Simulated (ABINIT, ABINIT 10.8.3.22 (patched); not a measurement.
## Excitons of Be2C (Fm-3m): kernels and approximations

How far does the k mesh set the exciton binding of Be2C (Fm-3m)?

Main program and level: ABINIT 10.8.3.22 (patched build); PBE and many-body steps on it, plane waves.

The database entry behind the starting cell differs from later determinations by our own check (0.1 to 0.3 % short, probably kX units), so it need not match the best structure at ambient conditions.

### 1. The structure

It takes space group Fm-3m (No. 225, cubic). The conventional cell has a = 4.330 Å, b = 4.330 Å, c = 4.330 Å, α = 90.00°, β = 90.00°, γ = 90.00°. Nearest to Be lie 4 C at 1.87 Å. Nearest to C lie 8 Be at 1.87 Å. Farther neighbours are not listed.

Structure file:

```cif
data_structure
_symmetry_space_group_name_H-M 'P 1'
_symmetry_Int_Tables_number 1
_cell_length_a 3.0618
_cell_length_b 3.0618
_cell_length_c 3.0618
_cell_angle_alpha 60.000
_cell_angle_beta 60.000
_cell_angle_gamma 60.000
_cell_volume 20.30
loop_
_atom_site_label
_atom_site_type_symbol
_atom_site_fract_x
_atom_site_fract_y
_atom_site_fract_z
_atom_site_occupancy
Be1 Be 0.25000 0.25000 0.25000 1
Be2 Be 0.75000 0.75000 0.75000 1
C3 C 0.00000 0.00000 0.00000 1
```

The cell and positions come from the Crystallography Open Database and are kept as given unless a step says otherwise.

### 2. Empty states on the mesh, 4×4×4 mesh, 28 bands

This step: ABINIT 10.8.3.22 (patched build); DFT, PBE, plane waves, norm-conserving pseudopotentials.

The sums over transitions need many empty states on a uniform mesh; this step solves for them.

Contents of run.abi:

```
acell 3*1.0 Angstrom
rprim 
  -0.000000000000 2.165000000000 2.165000000000
  2.165000000000 -0.000000000000 2.165000000000
  2.165000000000 2.165000000000 -0.000000000000
ntypat 2
znucl 4 6
natom 3
typat 1 1 2
xred 
  0.250000000000 0.250000000000 0.250000000000
  0.750000000000 0.750000000000 0.750000000000
  0.000000000000 0.000000000000 0.000000000000
pp_dirpath "pseudos"
pseudos "Be.upf, C.upf"
ecut 38
ngkpt 4 4 4
nshiftk 1
shiftk 0 0 0
kptopt 1
chksymbreak 0
iscf -2
irdden 1
istwfk *1
nband 28
nbdbuf 4
tolwfr 1e-09
nstep 60
prtvol 0
indata_prefix "in"
outdata_prefix "out"
tmpdata_prefix "tmp"
```

Run with:

```console
abinit run.abi > log
```

Numbers of over 12 decimals in the logs are rounded to 6 here.

The program printed:

```text
.Version 10.8.3.22 of ABINIT. v10.8.2 released Aug 2026.

 Symmetries : space group Fm -3 m (#225); Bravais cF (face-center cubic)
[... echo of the input left out ...]
== DATASET  1 ==================================================================
-   mpi_nproc: 1, omp_nthreads: -1 (-1 if OMP is not activated)

--- !DatasetInfo
iteration_state: {dtset: 1, }
dimensions: {natom: 3, nkpt: 8, mband: 28, nsppol: 1, nspinor: 1, nspden: 1, mpw: 1540, }
cutoff_energies: {ecut:  38.0, pawecutdg:  -1.0, }
[...]
0.44785    0.54267    0.77960    0.77960    0.77960    0.90978    0.90978    1.00967
   1.22410    1.36942    1.36942    1.36942    1.94536    1.94536    1.94536    2.05658
   2.05658    2.10709    2.10709    2.10709
 prteigrs : prtvol=0 or 1, do not print more k-points.

== END DATASET(S) ==============================================================
================================================================================

 -outvars: echo values of variables after computation  --------
            nband          28
             nkpt           8
          spgroup         225
 [... the other variables as echoed above ...]

 Calculation completed.
```

It took 7.4 s on 1 MPI rank of Intel Xeon Platinum 8259CL at 2.50GHz (Skylake/Cascade Lake), shared host; peak memory 0.06 GiB.

This step gave:

* gap: 1.174 eV
* k of the valence top: 0, 0, 0
* k of the conduction bottom: 0.5, 0.5, 0
* least direct gap: 4.172 eV
* k points computed: 8
* lowest point of the top converged band, above the valence top: 37.99 eV

On this mesh the gap is 1.174 eV.

The density comes from a self-consistent run that is not shown.

### 3. Screening, 4×4×4 mesh, 24 bands, screening to 119.7 eV

The RPA dielectric matrix is built and inverted for each q.

This step: RPA screening on PBE, plane waves, norm-conserving pseudopotentials.

Edit run.abi of step 2 so:

```diff
@@ -21,10 +21,11 @@
 chksymbreak 0
-iscf -2
-irdden 1
 istwfk *1
-nband 28
-nbdbuf 4
-tolwfr 1e-09
-nstep 60
-prtvol 0
+occopt 1
+irdwfk 1
+optdriver 3
+nband 24
+ecuteps 4.4
+inclvkb 2
+awtr 1
+symchi 1
 indata_prefix "in"
```

Run with:

```console
abinit run.abi > log
```

The program printed:

```text
.Version 10.8.3.22 of ABINIT. v10.8.2 released Aug 2026.

 Symmetries : space group Fm -3 m (#225); Bravais cF (face-center cubic)
[... echo of the input left out ...]
== DATASET  1 ==================================================================
-   mpi_nproc: 1, omp_nthreads: -1 (-1 if OMP is not activated)

--- !DatasetInfo
iteration_state: {dtset: 1, }
dimensions: {natom: 3, nkpt: 8, mband: 24, nsppol: 1, nspinor: 1, nspden: 1, mpw: 1540, }
cutoff_energies: {ecut:  38.0, pawecutdg:  -1.0, }
[...]
--------------------------------------------------------------------------------
[... chi0 elements left out ...]
 For q-point:  0.000010 0.000020 0.000030
  dielectric constant =   8.2497
  dielectric constant without local fields =   9.0110

  Average fulfillment of the sum rule on Im[epsilon] for q-point    1 :     40.14  [%]
[... wings left out ...]
  q-point number  2        q = ( 0.250000, 0.000000, 0.000000) [r.l.u.]
--------------------------------------------------------------------------------
[... chi0 elements left out ...]
  Average fulfillment of the sum rule on Im[epsilon] for q-point    2 :     65.23  [%]

 [... 6 further q-points ...]
```

The job ended after 6.5 s (1 MPI rank; peak memory 0.11 GiB).

This step gave:

```yaml
eps_infinity_with_local_fields_on_this_mesh_along_the_program_s_q_direction: 8.250
the_same_without_local_fields: 9.011
plasma_frequency: 28.55 eV
plane_waves_in_the_screening_matrix: 59
```

Local fields lower ε∞ by 8 %. On a Γ-centred mesh this coarse the value itself is usually too large, while a short band sum pulls it down.

### 4. Self-energy, 4×4×4 mesh, 24 bands, screening to 119.7 eV

The self-energy is evaluated for the states that the input lists, and the levels follow from it, in one-shot runs by the linearised quasiparticle equation.

This step: G0W0 on PBE, plane waves, norm-conserving pseudopotentials.

Edit run.abi of step 3 so:

```diff
@@ -24,8 +24,17 @@
 irdwfk 1
-optdriver 3
+optdriver 4
 nband 24
+gwcalctyp 0
+ecutsigx 38
+symsigma 1
+nkptgw 2
+kptgw 
+  0.0000000000 0.0000000000 0.0000000000
+  0.5000000000 0.5000000000 0.0000000000
+bdgw 
+  4 9
+  5 8
 ecuteps 4.4
-inclvkb 2
-awtr 1
-symchi 1
+irdscr 1
+ppmodel 1
 indata_prefix "in"
```

Run with:

```console
abinit run.abi > log
```

The program printed:

```text
.Version 10.8.3.22 of ABINIT. v10.8.2 released Aug 2026.

 Symmetries : space group Fm -3 m (#225); Bravais cF (face-center cubic)
[... echo of the input left out ...]
== DATASET  1 ==================================================================
-   mpi_nproc: 1, omp_nthreads: -1 (-1 if OMP is not activated)

--- !DatasetInfo
iteration_state: {dtset: 1, }
dimensions: {natom: 3, nkpt: 8, mband: 24, nsppol: 1, nspinor: 1, nspden: 1, mpw: 1540, }
cutoff_energies: {ecut:  38.0, pawecutdg:  -1.0, }
[...]
Band     E0 <VxcDFT>   SigX SigC(E0)      Z dSigC/dE  Sig(E)    E-E0       E
[...]
7   9.189 -11.110  -6.719  -3.578   0.829  -0.206 -10.436   0.674   9.864
        8  13.803 -12.523  -6.887  -4.295   0.822  -0.216 -11.420   1.103  14.906

== END DATASET(S) ==============================================================
================================================================================

 -outvars: echo values of variables after computation  --------
           etotal      0.0000000000E+00
            nband          24
             nkpt           8
          spgroup         225
 [... the other variables as echoed above ...]

 Calculation completed.
```

The job ended after 3.7 s (1 MPI rank; peak memory 0.12 GiB).

This step gave:

```yaml
g0w0_gap_on_the_points_computed: 1.619 eV
starting_gap_on_the_mesh: 1.174 eV
k_of_the_valence_top: 0, 0, 0
k_of_the_conduction_bottom: 0.5, 0.5, 0
least_direct_g0w0_gap_on_the_computed_points: 5.113 eV
```

The gap on the mesh goes from 1.17 eV to 1.62 eV, a correction of +0.44 eV.

The gap opens by 0.445 eV; the next steps shift the empty bands rigidly by 0.445 eV. The least direct G0W0 gap is 5.113 eV, so this shift leaves the direct transitions −0.50 eV off.

### 5. Excitons

Light makes an electron and a hole together. The Bethe-Salpeter equation adds their screened attraction and their exchange, in a window of bands around the gap.

This step: Bethe-Salpeter equation on PBE with a scissors shift, plane waves, norm-conserving pseudopotentials.

Edit run.abi of step 4 so:

```diff
@@ -24,17 +24,17 @@
 irdwfk 1
-optdriver 4
-nband 24
-gwcalctyp 0
-ecutsigx 38
-symsigma 1
-nkptgw 2
-kptgw 
-  0.0000000000 0.0000000000 0.0000000000
-  0.5000000000 0.5000000000 0.0000000000
-bdgw 
-  4 9
-  5 8
-ecuteps 4.4
+optdriver 99
+bs_calctype 1
+mbpt_sciss 0.445 eV
+bs_loband 4
+nband 9
+bs_exchange_term 1
+bs_coulomb_term 11
+bs_coupling 0
+bs_algorithm 1
+bs_freq_mesh 0 11 0.1 eV
+zcut 0.15 eV
+ecuteps 4
+ecutwfn 19
+inclvkb 2
 irdscr 1
-ppmodel 1
 indata_prefix "in"
```

Run with:

```console
abinit run.abi > log
```

The program printed:

```text
.Version 10.8.3.22 of ABINIT. v10.8.2 released Aug 2026.

 Symmetries : space group Fm -3 m (#225); Bravais cF (face-center cubic)
[... echo of the input left out ...]
== DATASET  1 ==================================================================
-   mpi_nproc: 1, omp_nthreads: -1 (-1 if OMP is not activated)

--- !DatasetInfo
iteration_state: {dtset: 1, }
dimensions: {natom: 3, nkpt: 8, mband: 9, nsppol: 1, nspinor: 1, nspden: 1, mpw: 560, }
cutoff_energies: {ecut:  19.0, pawecutdg:  -1.0, }
electrons: {nelect:   1.20000000E+01, charge:   0.00000000E+00, occopt:   1.00000000E+00, tsmear:   1.00000000E-02, }

 Exciton: Calculation of dielectric properties by solving the Bethe-Salpeter equation
 in frequency domain and reciprocal space on a transitions basis set.
 Based on a program developed by L. Reining, V. Olevano, F. Sottile,
 S. Albrecht, and G. Onida. Incorporated in ABINIT by M. Giantomassi.

.Using double precision arithmetic ; gwpc =  8

[... cell and pseudopotentials left out ...]
--------------------------------------------------------------------------------

 ==== K-mesh for the wavefunctions ====
 Number of points in the irreducible wedge :     8
[... list of points left out ...]
 Together with 48 symmetry operations and time-reversal symmetry
 yields    64 points in the full Brillouin Zone.

 ==== Q-mesh for the screening function ====
 Number of points in the irreducible wedge :     8
[... list of points left out ...]
 Together with 48 symmetry operations and time-reversal symmetry
 yields    64 points in the full Brillouin Zone.

 vcoul_init : cutoff-mode = AUXILIARY_FUNCTION
 q-points for optical limit:   1
     1)      0.000010    0.000020    0.000030
 setmesh: FFT mesh size selected  =    18x   18x   18
          total number of points  =         5832

 ==== Fundamental parameters for the solution of the Bethe-Salpeter equation: ====
 Algorithm: Direct diagonalization.
 Dimension of the v, W matrices,  npweps  = 59
 Cutoff for the wavefunctions,    npwwfn  = 537
 Number of k-points in the IBZ,   nkibz   = 8
 Highest empty band included,     nband   = 9
 === Spin UP ===
 Number of resonant transitions          576
 Lowest occupied state                   4
 Highest occupied state                  6
 Lowest unoccupied state                 7
 Highest unoccupied state                9
 Minimum frequency [eV]           Emin    =   0.00
 Maximum frequency [eV]           Emax    =  11.00
 Frequency step [eV]              dE      =   0.10
 Lorentzian broadening [eV]       eta     =   0.15
 RPA L0 with KS energies and KS wavefunctions
 Scissors operator energy [eV] =          0.45
 Local fields effects (v term) included
 Excitonic effects (W term) included
 Full W_GG' included
 W is read from an external SCR file
 Resonant-only calculation (Hermitian case)

 Calculating epsilon_Macro(q-->0,w), along the following directions:
 q = (  0.751876  0.000000  0.000000) [r.l.u.]
 q = (  0.000000  0.751876  0.000000) [r.l.u.]
 q = (  0.000000  0.000000  0.751876) [r.l.u.]
 q = (  0.000000  0.651144  0.651144) [r.l.u.]
 q = (  0.651144  0.000000  0.651144) [r.l.u.]
 q = (  0.651144  0.651144  0.000000) [r.l.u.]
 Number of electrons calculated from density =   11.9787; Expected =   12.0000
 average of density, n =  0.087460
 r_s =    1.3976
 omega_plasma =   28.5273 [eV]

. Writing resonant excitonic Hamiltonian on file out_BSR; file size=   0.00 [Gb].
 Direct diagonalization of the resonant excitonic Hamiltonian, Matrix size= 576
. Using LAPACK sequential version.
 Excitonic eigenvalues in eV up to n=   32
   4.17103   4.17130   4.17159   4.17489   4.17497   4.19002   4.19045   4.19053
   4.19068   5.89522   5.89926   5.89949   5.90750   5.91515   5.91676   6.55340
   6.55495   6.58629   6.62784   6.62969   6.63800   6.64154   6.64303   6.67261
   6.67374   6.68650   6.69078   6.70068   6.70120   6.70507   6.70529   6.70619

 First excitonic eigenvalue=    4.17 [eV]
 Last  excitonic eigenvalue=   20.04 [eV]

 GW  direct gap       4.62  0.00 [eV]
 EXC direct gap       4.17  0.00 [eV]
 EXC binding energy   0.45  0.00 [eV]

 Excitonic eigenvalues up to the GW energy gap [eV]
  1 (  4.17  0.00)
  2 (  4.17  0.00)
  3 (  4.17  0.00)
  4 (  4.17  0.00)
  5 (  4.17  0.00)
  6 (  4.19  0.00)
  7 (  4.19  0.00)
  8 (  4.19  0.00)
  9 (  4.19  0.00)

 Macroscopic dielectric function:
 omega [eV] <KS_RPA_nlf>  <GW_RPA_nlf>  <BSE>
   0.0000   8.5180   0.0000   8.0461   0.0000   8.8840  -0.0000
   0.1000   8.5198   0.0056   8.0476   0.0044   8.8861   0.0063
   0.2000   8.5254   0.0111   8.0521   0.0089   8.8924   0.0127
   0.3000   8.5346   0.0167   8.0595   0.0134   8.9030   0.0191
   0.4000   8.5476   0.0224   8.0699   0.0179   8.9178   0.0256
   0.5000   8.5645   0.0282   8.0833   0.0225   8.9370   0.0322
   0.6000   8.5851   0.0341   8.0998   0.0272   8.9607   0.0389
   0.7000   8.6098   0.0401   8.1195   0.0319   8.9888   0.0458
   0.8000   8.6385   0.0463   8.1423   0.0368   9.0216   0.0530
   0.9000   8.6714   0.0527   8.1684   0.0418   9.0592   0.0603

 Writing KS-RPA macroscopic dielectric function without local fields to file: out_RPA_NLF_MDF
 Writing GW-RPA macroscopic dielectric function without local fields to file: out_GW_NLF_MDF
 Writing EXC Macroscopic dielectric function to file: out_EXC_MDF

== END DATASET(S) ==============================================================
================================================================================

 -outvars: echo values of variables after computation  --------
           etotal      0.0000000000E+00
            nband           9
             nkpt           8
          spgroup         225
 [... the other variables as echoed above ...]

 Calculation completed.
```

Run time: 14 s. Hardware: 1 MPI rank; peak memory 0.07 GiB.

This step gave:

| Property | Result |
| --- | --- |
| direct gap of the transition levels | 4.616 eV |
| transitions in the window | 576 |
| first strong exciton (over a fiftieth of the strongest listed) | 4.190 eV |
| lowest state | 4.171 eV |
| binding of the lowest state below the direct gap | 0.4453 eV |
| Coulomb term of one mesh cell | 0.4543 eV |

The binding is 0.98 times the screened Coulomb term of one mesh cell (0.45 eV), so it is not shown settled.

The lowest state lies at 4.171 eV, 0.445 eV under the direct gap.

Lines within 3 meV are set at the lowest of them, and the highest group, which the list may cut short, is left out. Exciton lines, with heights relative to the strongest:

| position (eV) | lines merged | oscillator strength, relative |
| --- | --- | --- |
| 4.171 | 3 | 0.0 |
| 4.175 | 2 | 0.0 |
| 4.190 | 4 | 100 |
| 5.895 | 1 | 0.1 |
| 5.899 | 2 | 13 |
| 5.907 | 1 | 29 |
| 5.915 | 2 | 34 |

The ε₂ has structure finer than the step of the table below, so its rows give means over 0.5 eV, whole bins alone (the curve runs from 0 to 10.9 eV). Peaks (eV: height): BSE 4.20: 19.4, 5.90: 17.5, 6.70: 57.0; no electron-hole interaction 4.60: 15.8, 7.80: 71.5; Kohn-Sham, no shift 4.20: 15.5, 7.30: 71.3.

Mean over the three Cartesian directions of q; broadening 0.15 eV; transition window only. Limits: finite bands, cutoff and mesh; coarse k mesh; exciton not shown settled in the k mesh. ε₂ against photon energy; means over each step:

| photon energy (eV) | BSE | no electron-hole interaction | Kohn-Sham, no shift |
| --- | --- | --- | --- |
| 0.5 | 0.0324 | 0.0226 | 0.0283 |
| 1.0 | 0.0685 | 0.0471 | 0.0597 |
| 1.5 | 0.113 | 0.0762 | 0.0984 |
| 2.0 | 0.176 | 0.114 | 0.152 |
| 2.5 | 0.278 | 0.168 | 0.239 |
| 3.0 | 0.493 | 0.260 | 0.423 |
| 3.5 | 1.26 | 0.463 | 1.10 |
| 4.0 | 9.33 | 1.29 | 8.07 |
| 4.5 | 6.17 | 9.02 | 4.65 |
| 5.0 | 1.88 | 3.62 | 1.44 |
| 5.5 | 4.23 | 1.44 | 2.94 |
| 6.0 | 12.9 | 3.57 | 7.80 |
| 6.5 | 34.1 | 7.75 | 18.0 |
| 7.0 | 41.4 | 21.0 | 36.1 |
| 7.5 | 17.5 | 39.3 | 39.5 |
| 8.0 | 7.06 | 34.0 | 11.8 |
| 8.5 | 4.24 | 11.3 | 4.53 |
| 9.0 | 2.27 | 4.26 | 3.72 |
| 9.5 | 0.944 | 3.36 | 1.29 |
| 10.0 | 1.93 | 1.30 | 2.34 |
| 10.5 | 2.33 | 2.43 | 2.84 |

### 6. Triplet (no exchange term)

Edit run.abi of step 5 so:

```diff
@@ -29,3 +29,3 @@
 nband 9
-bs_exchange_term 1
+bs_exchange_term 0
 bs_coulomb_term 11
@@ -33,3 +33,3 @@
 bs_algorithm 1
-bs_freq_mesh 0 11 0.1 eV
+bs_freq_mesh 0 9 0.05 eV
 zcut 0.15 eV
```

Run with:

```console
abinit run.abi > log
```

The program printed:

```text
.Version 10.8.3.22 of ABINIT. v10.8.2 released Aug 2026.

 Symmetries : space group Fm -3 m (#225); Bravais cF (face-center cubic)
[... echo of the input left out ...]
== DATASET  1 ==================================================================
-   mpi_nproc: 1, omp_nthreads: -1 (-1 if OMP is not activated)

--- !DatasetInfo
iteration_state: {dtset: 1, }
dimensions: {natom: 3, nkpt: 8, mband: 9, nsppol: 1, nspinor: 1, nspden: 1, mpw: 560, }
cutoff_energies: {ecut:  19.0, pawecutdg:  -1.0, }
electrons: {nelect:   1.20000000E+01, charge:   0.00000000E+00, occopt:   1.00000000E+00, tsmear:   1.00000000E-02, }

 Exciton: Calculation of dielectric properties by solving the Bethe-Salpeter equation
 in frequency domain and reciprocal space on a transitions basis set.
 Based on a program developed by L. Reining, V. Olevano, F. Sottile,
 S. Albrecht, and G. Onida. Incorporated in ABINIT by M. Giantomassi.

.Using double precision arithmetic ; gwpc =  8

[... cell and pseudopotentials left out ...]
--------------------------------------------------------------------------------

 ==== K-mesh for the wavefunctions ====
 Number of points in the irreducible wedge :     8
[... list of points left out ...]
 Together with 48 symmetry operations and time-reversal symmetry
 yields    64 points in the full Brillouin Zone.

 ==== Q-mesh for the screening function ====
 Number of points in the irreducible wedge :     8
[... list of points left out ...]
 Together with 48 symmetry operations and time-reversal symmetry
 yields    64 points in the full Brillouin Zone.

 vcoul_init : cutoff-mode = AUXILIARY_FUNCTION
 q-points for optical limit:   1
     1)      0.000010    0.000020    0.000030
 setmesh: FFT mesh size selected  =    18x   18x   18
[...]
average of density, n =  0.087460
 r_s =    1.3976
 omega_plasma =   28.5273 [eV]

. Writing resonant excitonic Hamiltonian on file out_BSR; file size=   0.00 [Gb].
 Direct diagonalization of the resonant excitonic Hamiltonian, Matrix size= 576
. Using LAPACK sequential version.
 Excitonic eigenvalues in eV up to n=   32
   4.15119   4.15155   4.15199   4.15897   4.15942   4.15993   4.16140   4.17388
   4.17396   5.86134   5.86944   5.86969   5.88651   5.89967   5.90140   6.42956
   6.44714   6.45415   6.48104   6.48761   6.49069   6.53107   6.62819   6.62884
   6.65100   6.65210   6.67212   6.68016   6.68519   6.69111   6.69141   6.69155

 First excitonic eigenvalue=    4.15 [eV]
 Last  excitonic eigenvalue=   20.03 [eV]

 GW  direct gap       4.62  0.00 [eV]
 EXC direct gap       4.15  0.00 [eV]
 EXC binding energy   0.47  0.00 [eV]

 Excitonic eigenvalues up to the GW energy gap [eV]
  1 (  4.15  0.00)
  2 (  4.15  0.00)
  3 (  4.15  0.00)
[...]
8 (  4.17  0.00)
  9 (  4.17  0.00)

 Macroscopic dielectric function:
 omega [eV] <KS_RPA_nlf>  <GW_RPA_nlf>  <BSE>
   0.0000   8.5180   0.0000   8.0461   0.0000   9.3203   0.0000
   0.0500   8.5184   0.0028   8.0465   0.0022   9.3209   0.0036
   0.1000   8.5198   0.0056   8.0476   0.0044   9.3227   0.0073
[...]
0.4000   8.5476   0.0224   8.0699   0.0179   9.3592   0.0294
   0.4500   8.5556   0.0253   8.0762   0.0202   9.3696   0.0332

 Writing KS-RPA macroscopic dielectric function without local fields to file: out_RPA_NLF_MDF
 Writing GW-RPA macroscopic dielectric function without local fields to file: out_GW_NLF_MDF
 Writing EXC Macroscopic dielectric function to file: out_EXC_MDF

== END DATASET(S) ==============================================================
================================================================================

 -outvars: echo values of variables after computation  --------
           etotal      0.0000000000E+00
            nband           9
             nkpt           8
          spgroup         225
 [... the other variables as echoed above ...]

 Calculation completed.
```

It took 15 s on 1 MPI rank; peak memory 0.07 GiB.

The lowest triplet lies at 4.151 eV; without spin-orbit coupling triplets are dark, so no spectrum is read.

[end of part 1 of 3]

[Paths, hosts, dates, memory and timing lines, banners, echoed tables and standing remarks are left out of the program output.]

[Logs are printed without paths, hosts, clocks, repeated set-up lines and the standing remarks that a program may print on its own settings, such as how far it seeks lower states.]

[Runs of the session that timed out or met a known fault of the program may be left out.]

[Hosts, paths, dates, database ids (printed as entryN), source tags and the programs' standing remarks are cut or masked in the printed files.]

[G0W0 gaps are taken among the corrected bands and points alone; a level outside them can change the order at an edge.]

[Where the unnamed code stands beside ABINIT at settings called matched, ABINIT's density can come from a denser mesh and the files from another edition; pairs whose starting gaps differed by over 0.03 eV were left out, so agreement reads better than it is.]
